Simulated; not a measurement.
# Angle-resolved view of the (100) face of bcc W (8-atom slab), part 3 of 3

Wanted: the bands by layer, the work function or ionisation potential, and valence spectra of the (100) face of bcc W (8-atom slab). Spin–orbit coupling is left out of the bands unless a step names it.

What experiments report for this system:
- Band energy, second peak, energy below Fermi level (Ref. 1): 0.78 eV (field emission energy spectroscopy; clean tungsten facet, earlier experiment; literature value; field emission peak position, energy given as positive below Fermi level). Quoted in “Surface States and Resonances in Field Emission from Low Index Facets of Clean Tungsten”, 2001, arxiv:cond-mat/0105500.

DFT, PBEsol, plane-wave PAW, default files, scalar-relativistic.

So far, work function, upper face (eV): step 2 (relaxation) 4.20; step 3 (layer-resolved bands, DOS and potential) 4.20.

### Step 4. Core holes

System of this step: W. The cell holds 32 atoms: 32 W. Cell: a = 6.329 Å, b = 6.329 Å, c = 27.076 Å, α = 90.0°, β = 90.0°, γ = 90.0°. It derives from W. How the cell was made: stoichiometric; both faces alike. Regions: L1, 4 atoms (4 W); L2, 4 atoms (4 W); L3, 4 atoms (4 W); mid, 8 atoms (8 W); rest, 12 atoms (12 W). Vacuum lies along c.

XPS shifts tell sites apart. Each chosen atom gets a core hole in a self-consistent pass of its own, in a cell repeated 2×2×1 to part the hole from its images.

input.yaml

```yaml
crystal:
  lattice:
    - [6.32938, 0.0, 0.0]
    - [0.0, 6.32938, 0.0]
    - [0.0, 0.0, 27.076415]
  atoms:
    - { symbol: W_h, position: [0.5, 0.5, 0.6971298845] }
    - { symbol: W, position: [0.5, 1.0, 0.6971298845] }
    - { symbol: W, position: [1.0, 0.5, 0.6971298845] }
    - { symbol: W, position: [1.0, 1.0, 0.6971298845] }
    - { symbol: W_h, position: [0.25, 0.25, 0.6460293579] }
    - { symbol: W, position: [0.25, 0.75, 0.6460293579] }
    - { symbol: W, position: [0.75, 0.25, 0.6460293579] }
    - { symbol: W, position: [0.75, 0.75, 0.6460293579] }
    - { symbol: W_h, position: [0.5, 0.5, 0.5864165443] }
    - { symbol: W, position: [0.5, 1.0, 0.5864165443] }
    - { symbol: W, position: [1.0, 0.5, 0.5864165443] }
    - { symbol: W, position: [1.0, 1.0, 0.5864165443] }
    - { symbol: W_h, position: [0.25, 0.25, 0.529219987] }
    - { symbol: W, position: [0.25, 0.75, 0.529219987] }
    - { symbol: W, position: [0.75, 0.25, 0.529219987] }
    - { symbol: W, position: [0.75, 0.75, 0.529219987] }
    - { symbol: W, position: [0.5, 0.5, 0.470780013] }
    - { symbol: W, position: [0.5, 1.0, 0.470780013] }
    - { symbol: W, position: [1.0, 0.5, 0.470780013] }
    - { symbol: W, position: [1.0, 1.0, 0.470780013] }
    - { symbol: W, position: [0.25, 0.25, 0.4135834557] }
    - { symbol: W, position: [0.25, 0.75, 0.4135834557] }
    - { symbol: W, position: [0.75, 0.25, 0.4135834557] }
    - { symbol: W, position: [0.75, 0.75, 0.4135834557] }
    - { symbol: W, position: [0.5, 0.5, 0.3539706421] }
    - { symbol: W, position: [0.5, 1.0, 0.3539706421] }
    - { symbol: W, position: [1.0, 0.5, 0.3539706421] }
    - { symbol: W, position: [1.0, 1.0, 0.3539706421] }
    - { symbol: W, position: [0.25, 0.25, 0.3028701155] }
    - { symbol: W, position: [0.25, 0.75, 0.3028701155] }
    - { symbol: W, position: [0.75, 0.25, 0.3028701155] }
    - { symbol: W, position: [0.75, 0.75, 0.3028701155] }
kpoints:
  mp_grid: { grid: [6, 6, 1] }
scf:
  occupations: { method: fermi_dirac, width: 0.05 }
  n_extra_bands: 8
hamiltonian:
  xc: pbesol
  pseudopotentials: { kind: paw }
output:
  forces: true
  write_potential: true
  volumetric_format: []
  core_levels:
    shells: { W_h: "4f" }
    counted_from: fermi_level
    add_spin: always
```

On the command line:

```sh
$ dft run input.yaml --threads 4 --pin off --max-ram 8192MiB --backend cpu --events-out ev --progress --plain --runs-dir out
```

Numbers of over 12 decimals in the logs are rounded to 6 here.

The program printed:

```text
[...]
Crystal: 32 atoms, lattice volume = 1084.710 Å³
Basis set: ecut = 420 eV, 21263 PW (Γ), exchange–correlation on 90×90×384 points (8 copies of the dense FFT grid, shifted against one another)
Bands: 232, of which v1, the nominal top of the filled ones, is band 224 counted from 1 (223 counted from 0)
Symmetry: 2 space group operations
[...]
k-points: 13 of 36 (time reversal used)
[...]
SCF iter   1: F=—  HF=-328188.631196 eV  |F-HF|=—  |Δ(HF+E_count)|=         —  Δρ=6.15e-3  dr2=4.39e0  ethr=1.77e-3  ⟨swp⟩=9.4  Hψ=15579  notcnv=0
[...]
SCF iter   9: F=-328188.433290 eV  HF=-328188.433290 eV  |F-HF|=1.32e-8  |Δ(HF+E_count)|=   3.19e-8  Δρ=1.47e-6  dr2=4.74e-8  ethr=2.23e-11  ⟨swp⟩=12.5  Hψ=29280  notcnv=0
SCF 1 converged in 9 iterations: F = -328188.433290 eV  dr2 = 4.74e-8
[...]
── core hole 1/4: 4f of W_h 0 ──
── 4f of W_h 0: 31.739 eV over the cell without the hole, in 14 iterations ──
── core hole 2/4: 4f of W_h 4 ──
── 4f of W_h 4: 32.113 eV over the cell without the hole, in 14 iterations ──
── core hole 3/4: 4f of W_h 8 ──
── 4f of W_h 8: 32.199 eV over the cell without the hole, in 15 iterations ──
── core hole 4/4: 4f of W_h 12 ──
── 4f of W_h 12: 32.181 eV over the cell without the hole, in 14 iterations ──
SCF converged after 9 iterations
Free energy (F): -328188.433290 eV
[...]
Internal energy: -328188.237858 eV  (E = F + TS)
E sigma→0 (E₀):  -328188.335574 eV
Entropy (-TS):   -0.195432 eV (-6.107 meV/atom)
Fermi energy:    8.256457 eV
[...]
--- Forces (eV/Å), atoms counted from 1 ---
  atom   1  W_h    -0.00000003    -0.00000003     0.06415058
  atom   2  W       0.00000005     0.00000003     0.06415483
  atom   3  W       0.00000003     0.00000005     0.06415483
  atom   4  W      -0.00000007    -0.00000007     0.06415536
  atom   5  W_h     0.00000172     0.00000172    -0.05596008
  atom   6  W       0.00000164    -0.00000162    -0.05596018
  atom   7  W      -0.00000162     0.00000164    -0.05596018
  atom   8  W      -0.00000158    -0.00000158    -0.05596005
  atom   9  W_h    -0.00000002    -0.00000002    -0.01125987
  atom  10  W       0.00000000     0.00000001    -0.01126425
  atom  11  W       0.00000001     0.00000000    -0.01126425
  atom  12  W      -0.00000000    -0.00000000    -0.01126232
  atom  13  W_h     0.00000047     0.00000047     0.03085356
  atom  14  W       0.00000046    -0.00000041     0.03085361
  atom  15  W      -0.00000041     0.00000046     0.03085361
  atom  16  W      -0.00000041    -0.00000041     0.03085362
  atom  17  W      -0.00000005    -0.00000005    -0.03085341
  atom  18  W      -0.00000005     0.00000004    -0.03085259
  atom  19  W       0.00000004    -0.00000005    -0.03085259
  atom  20  W       0.00000005     0.00000005    -0.03085326
  atom  21  W       0.00000100     0.00000100     0.01126237
  atom  22  W       0.00000100    -0.00000096     0.01126235
  atom  23  W      -0.00000096     0.00000100     0.01126235
  atom  24  W      -0.00000094    -0.00000094     0.01126229
  atom  25  W      -0.00000008    -0.00000008     0.05596499
  atom  26  W      -0.00000005     0.00000005     0.05596534
  atom  27  W       0.00000005    -0.00000005     0.05596534
  atom  28  W       0.00000000     0.00000000     0.05596432
  atom  29  W       0.00000084     0.00000084    -0.06415475
  atom  30  W       0.00000081    -0.00000078    -0.06415465
  atom  31  W      -0.00000078     0.00000081    -0.06415465
  atom  32  W      -0.00000073    -0.00000073    -0.06415480
  max |Σ_I F_I| component: 1.74e-5 eV/Å
--- Band table (eV; the first three rows and the last of 13) ---
  k-point 0: bands = [... 220 lower, 8.1384, 8.1384, 8.1771, 8.1771, 8.2790, 8.5453, 8.5453, 8.6810, ... 4 higher]
  k-point 1: bands = [... 220 lower, 8.1056, 8.1056, 8.2861, 8.3657, 8.4479, 8.4480, 8.5469, 8.5469, ... 4 higher]
  k-point 2: bands = [... 220 lower, 8.1522, 8.3524, 8.3632, 8.4361, 8.4361, 8.4442, 8.4442, 8.5189, ... 4 higher]
  k-point 12: bands = [... 220 lower, 8.0880, 8.0880, 8.0880, 8.0880, 8.0881, 8.0881, 8.0881, 8.0881, ... 4 higher]
--- Core levels from the Fermi level (as output.core_levels.counted_from types it; a hole's nearest image at 6.3 Å) ---
  the holes have spin, as output.core_levels.add_spin types it
  atom         alike  shell      binding/eV   shift/eV difference/eV images/eV   SCF
  W_h 0            1     4f          31.739     +0.000        31.739         –    14
  W_h 4            1     4f          32.113     +0.374        32.113         –    14
  W_h 8            1     4f          32.199     +0.460        32.199         –    15
  W_h 12           1     4f          32.181     +0.442        32.181         –    14
  the dataset of W_h with a 4f hole: scattering error 0.074 eV; outside its bounds: its channels together can move a line by 0.076 eV; free atom: scalar-relativistic, large and small components
  the two lines of W_h's 4f: 4f5/2 +1.218 eV and 4f7/2 -0.914 eV off its levels, 3 : 4 in strength
```

It took 23 min on 4 threads of Intel Xeon at 2.80GHz (Skylake/Cascade Lake), shared host; peak memory 7.6 GiB.

Numbers from this step:

```
free energy             : -328188.4333 eV
energy at zero smearing : -328188.3356 eV
smearing term TS        : 0.1954 eV
Fermi energy            : 8.256 eV
symmetry operations     : 2
```

Levels are total-energy differences with one electron taken from the core. The electron goes to the Fermi level, so the difference is a binding energy from E_F. The hole's nearest image is 6.3 Å away.

| atom | region | shell | level (eV) | shift (eV) | j lines (eV) | doubts |
| --- | --- | --- | --- | --- | --- | --- |
| W1 | layer 1 | 4f | 31.74 | -0.44 | 32.96 / 30.82 | dataset error 0.07 eV |
| W5 | layer 2 | 4f | 32.11 | -0.07 | 33.33 / 31.20 | dataset error 0.07 eV |
| W9 | layer 3 | 4f | 32.20 | +0.02 | 33.42 / 31.28 | dataset error 0.07 eV |
| W13 | middle | 4f | 32.18 | +0.00 | 33.40 / 31.27 | dataset error 0.07 eV |

Levels of p, d and f shells are means over their two j lines, weighted by degeneracy; the splitting comes from the atom's own solve. Shifts count from the last listed atom of each element.

The W 4f lines of the listed atoms alone (other atoms of the cell aren't counted), as Gaussians 0.3 eV wide, no depth weighting. The intensity by W 4f level; read off at these points:

| W 4f level (eV) | intensity (%) |
| --- | --- |
| 30.30 | 0.00756 |
| 30.40 | 0.135 |
| 30.50 | 1.37 |
| 30.60 | 7.38 |
| 30.70 | 21.5 |
| 30.80 | 34.4 |
| 30.90 | 32.4 |
| 31.00 | 30.8 |
| 31.10 | 56.1 |
| 31.20 | 93.2 |
| 31.24 | 99.6 |
| 31.30 | 93.2 |
| 31.40 | 53.2 |
| 31.50 | 17.0 |
| 31.60 | 3.06 |
| 31.70 | 0.307 |
| 31.80 | 0.0166 |
| 31.90 | 4.7e-4 |
| 32.00 | 0 |
| 32.10 | 0 |
| 32.20 | 0 |
| 32.30 | 0 |
| 32.40 | 0.00197 |
| 32.50 | 0.0433 |
| 32.60 | 0.513 |
| 32.70 | 3.43 |
| 32.80 | 12.2 |
| 32.90 | 23.6 |
| 33.00 | 25.8 |
| 33.10 | 21.9 |
| 33.20 | 33.5 |
| 33.30 | 62.3 |
| 33.37 | 74.6 |
| 33.40 | 74.3 |
| 33.50 | 50.9 |
| 33.60 | 19.7 |
| 33.70 | 4.22 |
| 33.80 | 0.512 |
| 33.90 | 0.0344 |
| 34.00 | 0.00123 |

### Step 5. What came out

```
work function                                                                : 4.20 eV
states held at the top                                                       : -0.22 eV at Γ (49 % on each face); -0.23 eV at Γ (49 % on each face)
W 5d centre of the filled part above −10 eV, from the plotted curve, middle  : -3.03 eV
W 5d centre of the filled part above −10 eV, from the plotted curve, layer 1 : -2.03 eV
W 5d centre of the filled part above −10 eV, from the plotted curve, layer 3 : -3.06 eV
W core shifts among the listed atoms, from the last listed one               : -0.44 to +0.02 eV
```

The Fermi level of the (100) face of bcc W (8-atom slab) lies 4.20 eV below the vacuum. 2 levels of weight over 0.3 between −3.0 and 1.3 eV at the labelled points keep to the outer layers (over 36 % in the top region, under 6 % in the middle), as surface states do (in so thin a slab a quantum-well level with a node in the middle can look the same); of these the nearest to the zero is at -0.22 eV (Γ). Core shifts: W -0.44 to +0.02 eV. Among the sites run, the most bound W 4f level is that of W9 (layer 3), bonded to 14 W; the least bound, 0.46 eV shallower, that of W1 (layer 1), bonded to 9 W. At 21.2 eV the valence spectrum has its highest listed peaks within 10.7 eV at 0.4 eV (W 5d), 2.1 eV (W 5d), 3.0 eV (W 5d) and 4.2 eV (W 5d). At 1486.7 eV the valence spectrum has its highest listed peaks within 10.7 eV at 0.4 eV (W 5d), 2.1 eV (W 5d), 3.0 eV (W 5d) and 4.2 eV (W 5d). The shell named is the one with most of the intensity, cross sections included, not always the one with most states there. In the main run, from 1486.7 eV towards hard X-rays the W 6s share grows by 10 points, as its cross section falls more slowly with photon energy than those of the shells it gains on. No difference from the measured values is worked out, since they weren't matched one to one with these outputs. Small or evenly spaced maxima in the DOS and spectra can be ripples of the k-mesh or the slab's few quantum-well levels. Spin–orbit coupling is left out, which matters for the heavy atoms here. The slab's own atoms span 10.7 Å, so bulk bands appear as a few quantum-well levels, and states of the two faces can mix.

[Logs are printed without paths, hosts, clocks, repeated set-up lines and the standing remarks that a program may print on its own settings, such as how far it seeks lower states.]

[Hosts, paths, dates, database ids (printed as entryN), source tags and the programs' standing remarks are cut or masked in the printed files.]

[Maps of the electrostatic potential energy from the program leave out the sawtooth potential of an applied field or a dipole correction, so their vacuum need not be flat; work functions include it.]
